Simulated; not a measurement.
# Sr_i (6-fold void) in SrAl2S4 (Cccm), charge +1, part 2 of 2

Aim: the structure, spin and electronic states of Sr_i (6-fold void) in SrAl2S4 (Cccm) with charge +1. The model is a cell of 56 host atoms with 1 Sr put in.

Plane-wave PAW DFT, PBEsol; relaxation and single points of a defect supercell at fixed charge in a uniform background.

So far: Set-up; Relaxation, PBEsol.

### 3. Levels and charges at this geometry

Level of this step: plane-wave PAW DFT, PBEsol; single point of a charged defect supercell on the structure relaxed with PBEsol.

The relaxed structure is kept and the sampling changed to a 2×2×2 shifted mesh. This run also reports how far each state near the gap is spread, and the spin density at the nuclei.

The sampling is now a 2×2×2 shifted mesh.

File qp1_M1.point/input.yaml:

```yaml
crystal:
  checkpoint: "../qp1_M1.relax.run"
  host: checkpoint
total_charge: 1
basis:
  ecutwfc: 420
  xc_grid: 2
hamiltonian:
  xc: pbesol
kpoints:
  mp_grid: { grid: [2, 2, 2], shift: [0.5, 0.5, 0.5] }
magnetization:
  spin_polarized: true
  initial_magnetization: 1
  spin_locking: { lock_magnetization: hard }
scf:
  occupations: { method: fermi_dirac, width: 0.01 }
  max_iter: 60
output:
  forces: true
  eigenvalues: true
  charged_corrections:
    epsilon: [5.15, 4.65, 4.64]
    static_epsilon: [9.32, 8.46, 7.92]
    defect_position: [0.110877, 0.110877, 0.889123]
  eigenstates: { localisation: true }
  populations: true
  efg: {}
checkpoint:
  read: "../qp1_M1.relax.run"
  write: "../qp1_M1.point.run"
  compress: false
  write_wavefunctions: false
  write_every: 100000
```

The run is started by

```sh
dft run input.yaml --threads 4 --pin off --max-ram 7536MiB --backend cpu --events-out ev --progress --plain --runs-dir out
```

Numbers of over 12 decimals in the logs are rounded to 6 here.

What it wrote:

```text
[...]
crystal.checkpoint: the structure is that of <dir>, a `relax` run, at its step 10: its result, under pbesol at a charge of 1 e; 57 atoms read, 0 with a starting moment; crystal.structure_sha256 for this input is
Sr: output.efg is read without spin–orbit coupling, which moves field gradients at and beside such atoms by some per cent and up to a factor of two; PAW files take it under magnetization.noncollinear and magnetization.spin_orbit
[...]
Crystal: 57 atoms, lattice volume = 1277.713 Å³
Basis set: ecut = 420 eV, 24919 PW (Γ), exchange–correlation on 200×162×160 points (8 copies of the dense FFT grid, shifted against one another)
Bands: 222, of which v1, the nominal top of the filled ones, is band 165 counted from 1 (164 counted from 0)
Symmetry: 1 space group operations
[...]
k-points: 4 of 8 (time reversal used)
[...]
Stability of the state it starts from, as read at its close in the collinear treatment: not read negative (Ritz values of 1 − χ₀K, real part plus size of imaginary part, from 1.1 to 1.9, by its mixing steps under no symmetry); [...]
Starting moments: Σ|m| = 1 μB on 57 of 57 sites; this step starts from the density that it was given
[...]
iter 1 solved again at ethr=6.81e-7 eV; its pass at ethr=3.10e-3 eV (dr2=2.24e-3 eV) is discarded
SCF iter   1: F=—  HF=-68229.432071 eV  |F-HF|=—  |Δ(HF+E_count)|=         —  Δρ=2.64e-4 (↑2.64e-4 ↓1.12e-4)  dr2=4.21e-3  dr2_m=1.77e-4  M=1.000 μB ∫|m|=1.076 μB  β_m=0.30  ethr=6.81e-7  ⟨swp⟩=9.0  Hψ=16132  notcnv=0
eigensolver tolerance schedule calibrated: the retry pair's looser diagonalisation under-reported the residual by θ = 0.47 (0.13/decade); [...]
[...]
SCF iter   2: F=—  HF=-68229.431747 eV  |F-HF|=—  |Δ(HF+E_count)|=   3.25e-4  Δρ=1.84e-4 (↑1.84e-4 ↓7.59e-5)  dr2=1.68e-3  dr2_m=8.71e-5  M=1.000 μB ∫|m|=1.075 μB  β_m=0.57  ethr=6.81e-7  ⟨swp⟩=1.6  Hψ=1781  notcnv=0
[...]
SCF iter   7: F=-68229.432631 eV  HF=-68229.432631 eV  |F-HF|=9.17e-9  |Δ(HF+E_count)|=   5.94e-8  Δρ=2.29e-7 (↑2.29e-7 ↓2.12e-7)  dr2=5.60e-9  dr2_m=5.21e-11  M=1.000 μB ∫|m|=1.074 μB  ethr=8.64e-12  ⟨swp⟩=4.1  Hψ=4884  notcnv=0
SCF 1 converged in 7 iterations: F = -68229.432631 eV  dr2 = 5.60e-9
[...]
SCF converged after 7 iterations
[...]
Magnetization: 1.0000 μB (165.0000 up, 164.0000 down)
Absolute magnetization: 1.0730 μB (∫|ρ↑−ρ↓|, with the PAW one-centre terms)
[...]
Per-site moments (μB) at R_I (Å): [(0.00173007, 1.256467), (0.066406, 1.218522), (0.066674, 1.220073), [... 54 left out ...]
Free energy (F): -68229.432631 eV
[...]
Internal energy: -68229.432631 eV  (E = F + TS)
E sigma→0 (E₀):  -68229.432631 eV
Fermi energy:    8.344985 (↑ 8.410069, ↓ 6.590068) eV
[...]
--- Forces (eV/Å), atoms counted from 1 ---
  atom   1  Sr    -0.00017492    -0.00122083     0.00173635
  atom   2  Sr     0.02422344    -0.00774610    -0.01633868
  [... 13 atoms left out ...]
  atom  16  Al    -0.00132319     0.02107072     0.01270408
  [... 10 atoms left out ...]
  atom  27  S      0.01522320     0.00717262    -0.01485318
  [... 2 atoms left out ...]
  atom  30  S     -0.02775429     0.00418814    -0.02889320
  [... 3 atoms left out ...]
  atom  34  S      0.02824680    -0.00031532     0.02101238
  [... 3 atoms left out ...]
  atom  38  S     -0.01019259     0.00362367     0.02371338
  [... 3 atoms left out ...]
  atom  42  S     -0.01188603     0.02267291     0.01272772
  [... 1 atom left out ...]
  atom  44  S     -0.03000011    -0.01011500     0.01022005
  atom  45  S      0.01933915     0.02619017     0.00551923
  atom  46  S      0.00187860    -0.00714658     0.00717151
  [... 10 atoms left out ...]
  atom  57  Sr     0.00072862    -0.01275349     0.00966695
  max |Σ_I F_I| component: 3.19e-6 eV/Å
--- PAW observables at the nuclei: V_zz in 10²¹ V/m², potentials from the cell's mean, atoms counted from 1 ---
  [... 30 lines on atoms farther from the defect left out ...]
  atom  16  Al V_zz =    -1.165792   η = 0.3295   by run symmetry: allowed
            electrostatic potential = -1226.864712 V   contact ρ = 10041.390634 e/Å³   contact ρ_s (e/Å³): all electrons +0.047961, valence +0.049052
  [... 20 lines on atoms farther from the defect left out ...]
  atom  27  S  V_zz =    -4.537081   η = 0.7295   by run symmetry: allowed
[...]
atom  30  S  V_zz =    -4.550941   η = 0.7047   by run symmetry: allowed
[...]
atom  34  S  V_zz =    -4.551153   η = 0.7382   by run symmetry: allowed
[...]
atom  38  S  V_zz =    -4.542828   η = 0.7326   by run symmetry: allowed
[...]
atom  42  S  V_zz =    -4.641958   η = 0.6284   by run symmetry: allowed
[...]
atom  44  S  V_zz =    -4.621206   η = 0.6461   by run symmetry: allowed
[...]
atom  45  S  V_zz =    -4.627295   η = 0.6528   by run symmetry: allowed
[...]
atom  46  S  V_zz =    -4.599174   η = 0.6616   by run symmetry: allowed
[...]
atom  57  Sr V_zz =    +2.514920   η = 0.6595   by run symmetry: allowed
[...]
F Makov-Payne    = n/a  (the rows are of the electrons' constant alone; dft place-levels tells what screens the charge)
[...]
--- Band table (eV; the first three rows and the last of 8) ---
[...]
[... further k-points left out ...]
--- Löwdin populations: 57 sites ---
  site symbol       q [e]    m [muB]
     0     Sr      8.3213     0.0026
     1     Sr      8.4182     0.1142
  [... 13 atoms left out ...]
    15     Al      2.4897     0.0152
  [... 10 atoms left out ...]
    26      S      6.5856    -0.0002
  [... 2 atoms left out ...]
    29      S      6.5848    -0.0003
  [... 3 atoms left out ...]
    33      S      6.5856    -0.0001
  [... 3 atoms left out ...]
    37      S      6.5848    -0.0001
  [... 3 atoms left out ...]
    41      S      6.5863     0.0001
  [... 1 atom left out ...]
    43      S      6.5854     0.0001
    44      S      6.5865     0.0001
    45      S      6.5856     0.0001
  [... 10 atoms left out ...]
    56     Sr      8.3835     0.0650
  spilling = 0.013677 (of n_electrons = 329.000000)
```

The job ended after 2.9 min (4 threads of Arm Neoverse V1, shared host; peak memory 5.5 GiB).

Under PBEsol at a 2×2×2 shifted mesh the largest force component on this structure is 0.04 eV/Å.

States next to the filling edge at the first k-point, on the run's own zero (eigenstates.tsv). The participation number counts the atoms that a state is spread over, of 57; bands count from 0.

```
spin  band  energy (eV)  occupation  participation  largest share on  share
down   158        4.288        1.00           21.0               S49   0.12
down   159        4.477        1.00           37.0               S53   0.04
down   160        4.536        1.00           35.6               S36   0.05
down   161        4.575        1.00           34.3               S50   0.05
down   162        4.595        1.00           36.4               S54   0.05
down   163        4.613        1.00           37.7               S29   0.04
down   164        8.537        0.00           19.1              Sr57   0.13
down   165        8.731        0.00           42.3               Sr6   0.06
down   166        8.832        0.00           47.5              Al22   0.04
down   167        8.868        0.00           51.2               Sr5   0.03
down   168        8.897        0.00           49.0               Sr8   0.04
  up   159        4.474        1.00           37.0               S53   0.04
  up   160        4.532        1.00           35.6               S36   0.05
  up   161        4.572        1.00           33.8               S50   0.05
  up   162        4.592        1.00           36.1               S54   0.05
  up   163        4.609        1.00           37.7               S29   0.04
  up   164        8.028        1.00           10.0              Sr57   0.19
  up   165        8.707        0.00           42.4               Sr7   0.06
  up   166        8.795        0.00           40.9               Sr3   0.06
  up   167        8.832        0.00           49.5              Al18   0.03
  up   168        8.865        0.00           52.4              Al10   0.03
  up   169        8.914        0.00           45.9               Sr8   0.04
```

Under PBEsol at the first k-point of a 2×2×2 shifted mesh, the highest filled state is spin up, spread over 10 of 57 atoms, and the lowest empty one, 0.51 eV above it, is spin down, spread over 19 of 57 atoms.

Valence electrons by atom (Löwdin), nearest atoms first, with the excess over far atoms of the same element, which can also hold differences between inequivalent host sites (the log counts sites from 0):

```csv
atom,distance from the centre (Å),electrons,excess
Sr57,0.29,8.383,0.065
S30,2.88,6.585,0.027
S27,2.88,6.586,0.028
S46,2.99,6.586,0.028
S45,2.99,6.587,0.029
S44,3.16,6.585,0.028
S42,3.17,6.586,0.029
S38,3.36,6.585,0.027
```

The largest moments in the atoms' spheres: Sr57 0.12, Sr3 0.07, Sr2 0.07, Al22 0.00, Al9 0.00, Al16 0.00 μB.

Contact couplings A = (2/3) μ0 ge μB gN μN ρs / (2S h), for each element's most abundant magnetic isotope:

| atom | isotope | distance from the centre (Å) | contact spin density (e/Å³) | A (MHz) |
| --- | --- | --- | --- | --- |
| Sr2 | 87Sr | 3.56 | 2.71 | -78.0 |
| Sr3 | 87Sr | 3.55 | 2.71 | -77.9 |
| Sr57 | 87Sr | 0.29 | 1.81 | -52.1 |
| Al9 | 27Al | 3.45 | 0.0494 | 8.5 |
| Al16 | 27Al | 3.43 | 0.0480 | 8.3 |
| Al19 | 27Al | 7.07 | 0.0473 | 8.2 |
| Al18 | 27Al | 3.87 | 0.0472 | 8.2 |
| Al12 | 27Al | 6.85 | 0.0466 | 8.0 |
| Al22 | 27Al | 3.86 | 0.0465 | 8.0 |
| Al23 | 27Al | 7.07 | 0.0441 | 7.6 |

From the caveats of place-levels on the PBEsol run of this state at a 2×2×2 shifted mesh, each cut to its opening words:

- charge +1 (1 μB): how wide its charge is, is not read beside other atoms or cores, and a band state would take no correction
- charge +1 (1 μB): its displacements don't fall off away from the defect: farther atoms stand 0.072 Å off the host's places

### 4. Outcome

- charge: +1
- total moment: 1.00 μB, locked in the input
- energy gained in the first finished relaxation of this state as set up: 2.02 eV, from the start as set up
- largest displacement from the places given at the start: 0.58 Å
- neighbours of Sr57: S 3.06, S 3.06, S 3.07, S 3.07, S 3.11, S 3.11, S 3.12, S 3.12 Å
- correction by place-levels, image charge and alignment (PBEsol): 0.51 eV
- highest filled state at the first k-point: spin up, spread over 10 of 57 atoms
- lowest empty state at the first k-point: 0.51 eV above it, spin down, spread over 19 of 57 atoms
- largest contact hyperfine coupling: -78 MHz (87Sr, Sr2)

What this shows: At charge +1 the cell relaxes by 2.02 eV from its start (a figure that depends in part on that start) in its first finished relaxation; after the last one (PBEsol) atoms stand up to 0.58 Å from the places given at the start; at the first k-point the highest filled state is spread over 10 of 57 atoms and the lowest empty one lies 0.51 eV above it. place-levels (PBEsol) holds charge +1 at 1 μB, and puts (+2/+1) at 2.71 eV and (+1/0) at 3.61 eV above the valence top, with a gap of 3.80 eV. The energy fell by 2.018 eV from the randomly displaced start; against the sites as typed, Sr2 ends farthest off, by 0.58 Å, once the mean shift is taken out. Against a neutral run at the same places, place-levels reads the difference in charge as wide (4.45 Å where it is widest against the cell, wide from 1.60 Å); the carrier so read can be that of either run. Limits: PBEsol makes the gap too small and tends to spread out bound carriers.

[Logs are printed without paths, hosts, clocks, repeated set-up lines and the standing remarks that a program may print on its own settings, such as how far it seeks lower states.]

[Hosts, paths, dates, database ids (printed as entryN), source tags and the programs' standing remarks are cut or masked in the printed files.]

[A defect's name tells the site on which it was built; relaxed atoms can leave that site.]

[For some hosts the program warned that the k-mesh of the response run may be too coarse for force constants and the static dielectric constant; such warnings are not shown here.]
